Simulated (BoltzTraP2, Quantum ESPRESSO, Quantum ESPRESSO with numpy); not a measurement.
# NaCl: band edges, effective masses and transport, part 4 of 4

Aim: where do the bands of NaCl have their extrema, how heavy are electrons and holes, and what Seebeck coefficient follows?

Quantum ESPRESSO 7.5; DFT PBE, scalar-relativistic, plane waves, PseudoDojo norm-conserving pseudopotentials.

So far, gap on the ground-state mesh (eV): step 2 (a first look on a coarse mesh) 5.15; step 3 (ground state) 5.15.

The database entry behind the starting cell differs from later determinations by our own check (an axis about 0.4 % short against later determinations), so it need not match the best structure at ambient conditions.

**6. Boltzmann transport at constant relaxation time**

Boltzmann transport with one relaxation time: doping only moves the chemical potential, and τ drops out of the Seebeck and Hall coefficients.

This step: DFT PBE, scalar-relativistic, plane waves, PseudoDojo norm-conserving pseudopotentials (Quantum ESPRESSO with numpy post-processing).

Numbers from this step:

* hole density-of-states mass at 300 K: 7.49 m_e, all valleys
* electron density-of-states mass at 300 K: 0.403 m_e, all valleys; rough where light
* gap used: 5.150 eV

Rigid bands, constant relaxation time; rows that the mesh does not resolve are left out; x, y and z agree. Transport, by row, the first 40 of 48 rows:

| T (K) | doping (cm^-3, + holes) | mu - E_VBM (eV) | S x (uV/K) | sigma/tau x (1/(Ω m s)) | kappa_e/tau x (W/(m K s)) | S² sigma/tau x (W/(m K² s)) | R_H, B along z (cm³/C) | Lorenz number (1e-8 V²/K²) | conductivity mass (m_e) | minority/majority carriers | mean S with tau ~ 1/DOS (uV/K) |
| --- | --- | --- | --- | --- | --- | --- | --- | --- | --- | --- | --- |
| 300 | -1.00e21 | 5.928 | -13.5 | 5.15e19 | 3.76e14 | 9.32e9 | -0.00623 | 2.44 | 0.547 | 1.30e-100 | -4.8 |
| 300 | -3.00e20 | 5.527 | -28.2 | 1.82e19 | 1.31e14 | 1.45e10 | -0.0208 | 2.4 | 0.465 | 2.40e-93 | -14.8 |
| 300 | -1.00e20 | 5.336 | -56.1 | 6.50e18 | 4.51e13 | 2.05e10 | -0.0625 | 2.31 | 0.433 | 1.20e-89 | -34.8 |
| 300 | -3.00e19 | 5.229 | -113.1 | 2.03e18 | 1.28e13 | 2.60e10 | -0.208 | 2.11 | 0.416 | 2.50e-87 | -80.9 |
| 300 | -1.00e19 | 5.175 | -187.9 | 6.87e17 | 4.03e12 | 2.42e10 | -0.624 | 1.96 | 0.41 | 6.00e-86 | -148.6 |
| 300 | -3.00e18 | 5.134 | -283.8 | 2.07e17 | 1.17e12 | 1.67e10 | -2.08 | 1.88 | 0.408 | 9.60e-85 | -240.1 |
| 300 | -1.00e18 | 5.103 | -376.1 | 6.92e16 | 3.85e11 | 9.79e9 | -6.23 | 1.85 | 0.407 | 9.60e-84 | -330.9 |
| 300 | -1.00e17 | 5.042 | -573.4 | 6.92e15 | 3.82e10 | 2.28e9 | -62.3 | 1.84 | 0.407 | 1.00e-81 | -527.5 |
| 300 | 1.00e17 | 0.2209 | 953.6 | 9.06e14 | 5.09e9 | 8.24e8 | 71.2 | 1.87 | 3.11 | 1.00e-81 | 903.6 |
| 300 | 1.00e18 | 0.1614 | 755.2 | 9.06e15 | 5.09e10 | 5.17e9 | 7.12 | 1.87 | 3.11 | 1.00e-83 | 705.2 |
| 300 | 3.00e18 | 0.1329 | 660.6 | 2.72e16 | 1.53e11 | 1.19e10 | 2.37 | 1.87 | 3.11 | 1.10e-84 | 610.5 |
| 300 | 1.00e19 | 0.1017 | 556.9 | 9.06e16 | 5.10e11 | 2.81e10 | 0.712 | 1.87 | 3.11 | 1.00e-85 | 506.9 |
| 300 | 3.00e19 | 0.0729 | 462.6 | 2.72e17 | 1.53e12 | 5.81e10 | 0.237 | 1.88 | 3.11 | 1.10e-86 | 412.7 |
| 300 | 1.00e20 | 0.0406 | 359.9 | 9.05e17 | 5.13e12 | 1.17e11 | 0.071 | 1.89 | 3.11 | 9.50e-88 | 310.6 |
| 300 | 3.00e20 | 0.0089 | 268.3 | 2.71e18 | 1.56e13 | 1.95e11 | 0.0235 | 1.92 | 3.12 | 9.30e-89 | 220.2 |
| 300 | 1.00e21 | -0.0336 | 174.8 | 8.92e18 | 5.41e13 | 2.73e11 | 0.00694 | 2.02 | 3.16 | 5.40e-90 | 129.9 |
| 600 | -1.00e21 | 5.924 | -26.9 | 5.13e19 | 7.41e14 | 3.73e10 | -0.00623 | 2.4 | 0.549 | 2.70e-50 | -9.8 |
| 600 | -3.00e20 | 5.521 | -55.8 | 1.80e19 | 2.49e14 | 5.62e10 | -0.0208 | 2.3 | 0.469 | 2.20e-46 | -31 |
| 600 | -1.00e20 | 5.324 | -105.3 | 6.42e18 | 8.19e13 | 7.12e10 | -0.0625 | 2.13 | 0.439 | 3.00e-44 | -70.6 |
| 600 | -3.00e19 | 5.203 | -185.1 | 1.99e18 | 2.33e13 | 6.81e10 | -0.208 | 1.96 | 0.426 | 1.00e-42 | -142.8 |
| 600 | -1.00e19 | 5.127 | -271.6 | 6.69e17 | 7.55e12 | 4.93e10 | -0.625 | 1.88 | 0.421 | 1.30e-41 | -225.9 |
| 600 | -3.00e18 | 5.059 | -372.4 | 2.01e17 | 2.24e12 | 2.79e10 | -2.08 | 1.85 | 0.42 | 1.70e-40 | -325.2 |
| 600 | -1.00e18 | 5 | -466.1 | 6.72e16 | 7.43e11 | 1.46e10 | -6.25 | 1.84 | 0.419 | 1.60e-39 | -418.5 |
| 600 | -1.00e17 | 4.88 | -664.2 | 6.72e15 | 7.42e10 | 2.97e9 | -62.5 | 1.84 | 0.419 | 1.60e-37 | -616.3 |
| 600 | 1.00e17 | 0.4997 | 1050 | 8.52e14 | 9.37e9 | 9.40e8 | 66.9 | 1.83 | 3.31 | 1.60e-37 | 991 |
| 600 | 1.00e18 | 0.3806 | 852 | 8.52e15 | 9.37e10 | 6.18e9 | 6.69 | 1.83 | 3.31 | 1.60e-39 | 792.6 |
| 600 | 3.00e18 | 0.3238 | 757.4 | 2.56e16 | 2.81e11 | 1.47e10 | 2.23 | 1.83 | 3.31 | 1.80e-40 | 697.9 |
| 600 | 1.00e19 | 0.2615 | 653.7 | 8.52e16 | 9.37e11 | 3.64e10 | 0.669 | 1.83 | 3.31 | 1.60e-41 | 594.2 |
| 600 | 3.00e19 | 0.2045 | 559.1 | 2.55e17 | 2.81e12 | 7.98e10 | 0.223 | 1.83 | 3.31 | 1.80e-42 | 499.7 |
| 600 | 1.00e20 | 0.1415 | 455.8 | 8.51e17 | 9.38e12 | 1.77e11 | 0.0668 | 1.84 | 3.31 | 1.60e-43 | 396.5 |
| 600 | 3.00e20 | 0.0825 | 362.3 | 2.54e18 | 2.82e13 | 3.34e11 | 0.0222 | 1.84 | 3.32 | 1.70e-44 | 303.3 |
| 600 | 1.00e21 | 0.013 | 262.7 | 8.41e18 | 9.42e13 | 5.80e11 | 0.00659 | 1.87 | 3.35 | 1.30e-45 | 204.6 |
| 900 | -1.00e21 | 5.917 | -40.2 | 5.10e19 | 1.08e15 | 8.24e10 | -0.00624 | 2.35 | 0.553 | 2.30e-33 | -15.4 |
| 900 | -3.00e20 | 5.511 | -81.7 | 1.78e19 | 3.51e14 | 1.19e11 | -0.0209 | 2.19 | 0.475 | 1.50e-30 | -48.1 |
| 900 | -1.00e20 | 5.303 | -144.6 | 6.30e18 | 1.14e14 | 1.32e11 | -0.0626 | 2.02 | 0.447 | 6.30e-29 | -102.6 |
| 900 | -3.00e19 | 5.161 | -233.6 | 1.94e18 | 3.31e13 | 1.06e11 | -0.209 | 1.9 | 0.436 | 1.30e-27 | -186.6 |
| 900 | -1.00e19 | 5.061 | -323.6 | 6.51e17 | 1.09e13 | 6.82e10 | -0.626 | 1.86 | 0.433 | 1.40e-26 | -274.6 |
| 900 | -3.00e18 | 4.962 | -425.6 | 1.96e17 | 3.25e12 | 3.55e10 | -2.09 | 1.84 | 0.431 | 1.70e-25 | -375.9 |
| 900 | -1.00e18 | 4.875 | -519.8 | 6.54e16 | 1.08e12 | 1.77e10 | -6.26 | 1.84 | 0.431 | 1.60e-24 | -469.9 |
| 900 | -1.00e17 | 4.696 | -718 | 6.54e15 | 1.08e11 | 3.37e9 | -62.6 | 1.83 | 0.431 | 1.60e-22 | -668 |

Mean of the diagonal. Seebeck coefficient against p-type doping:

| p-type doping (cm^-3) | 300 K (μV/K) | 600 K (μV/K) | 900 K (μV/K) |
| --- | --- | --- | --- |
| 1.0e17 | 954 | 1050 | 1104 |
| 1.0e18 | 755 | 852 | 906 |
| 3.0e18 | 661 | 757 | 811 |
| 1.0e19 | 557 | 654 | 707 |
| 3.0e19 | 463 | 559 | 613 |
| 1.0e20 | 360 | 456 | 509 |
| 3.0e20 | 268 | 362 | 415 |
| 1.0e21 | 175 | 263 | 313 |

Density of states against energy, zero at the valence-band maximum; read off at these points:

| energy (eV) | density of states (states/eV/cell) |
| --- | --- |
| -1.40 | 2.73 |
| -1.20 | 1.25 |
| -1.00 | 2.06 |
| -0.80 | 2.43 |
| -0.60 | 5.18 |
| -0.40 | 6.20 |
| -0.30 | 6.64 |
| -0.20 | 3.84 |
| 0.00 | 0.403 |
| 0.20 | 0 |
| 0.40 | 0 |
| 0.60 | 0 |
| 0.80 | 0 |
| 1.00 | 0 |
| 1.20 | 0 |
| 1.40 | 0 |
| 1.60 | 0 |
| 1.80 | 0 |
| 2.00 | 0 |
| 2.20 | 0 |
| 2.40 | 0 |
| 2.60 | 0 |
| 2.80 | 0 |
| 3.00 | 0 |
| 3.20 | 0 |
| 3.40 | 0 |
| 3.60 | 0 |
| 3.80 | 0 |
| 4.00 | 0 |
| 4.20 | 0 |
| 4.40 | 0 |
| 4.60 | 0 |
| 4.80 | 0 |
| 5.00 | 0 |
| 5.20 | 0.0175 |
| 5.40 | 0.0430 |
| 5.60 | 0.0615 |
| 5.80 | 0.0840 |
| 6.00 | 0.112 |
| 6.20 | 0.135 |
| 6.40 | 0.166 |
| 6.60 | 0.202 |

Settings: bands on 20×20×20 points, 1607 star functions (5 a point), sums on 120×120×120; no shift of the gap.

The thermal density-of-states mass of electrons, 0.40 mₑ, agrees with 0.40 mₑ from the curvature and the valley count.

**7. Results**

| Quantity | Value |
| --- | --- |
| gap | 5.150 eV, direct |
| valence-band maximum | Γ |
| conduction-band minimum | Γ |
| electron masses (mₑ) | 0.398, 0.398, 0.398 |
| hole masses along [100], from the top branch down (mₑ) | 2.8, 2.8, 0.632 |
| hole masses along [111], from the top branch down (mₑ) | 5.09, 5.09, 0.524 |
| Seebeck coefficient at 300 K, n-type 1e19 cm⁻³ (x, y, z) | -188, -188, -188 µV/K |
| Seebeck coefficient at 300 K, p-type 1e19 cm⁻³ (x, y, z) | 557, 557, 557 µV/K |

What this shows: NaCl has a direct gap of 5.15 eV at this level, from Γ to Γ, with conductivity masses of 0.40 mₑ (from the curvature) for electrons and 3.1 mₑ (thermal average) for holes. The conduction valley is nearly isotropic. The valence top is 3-fold degenerate, so holes have several branches whose masses depend on direction. At 1e20 cm⁻³ and 300 K the power factor over τ is larger for holes, by a factor of 5.7; equal relaxation times are assumed, which favours heavy bands. Between 1e17 and 1e18 cm⁻³ the Seebeck coefficient of holes falls by 198 µV/K, the (k/e) ln 10 = 198 µV/K a decade of a non-degenerate gas. Holes in wide-gap halides tend to trap themselves and hop, and such crystals are hard to dope, so the p-type rows are formal. Semilocal functionals usually give gaps that are too small, and light masses that are too light along with them. Without spin–orbit coupling the valence top is threefold; the coupling would split off one band and change the heavy-hole masses.

Wall times in the study that this comes from, which may hold more runs than are used here (Quantum ESPRESSO's pw.x, PBE, NaCl, 2 atoms, cutoff 88 Ry), all on 8 MPI ranks of Arm Neoverse V2, shared host:

| run | k-mesh | dense mesh | wall time |
| --- | --- | --- | --- |
| SCF | 6×6×6 | – | 2.2 s |
| SCF | 8×8×8 | – | 4.2 s |
| states at fixed density | 20×20×20 | 20×20×20 | 19 s |
| bands at fixed density | – | – | 8.1 s |

Each time is that of one step. Some steps read the files of earlier runs, which need not all be listed here.

[Hosts, paths, dates, database ids (printed as entryN), source tags and the programs' standing remarks are cut or masked in the printed files.]
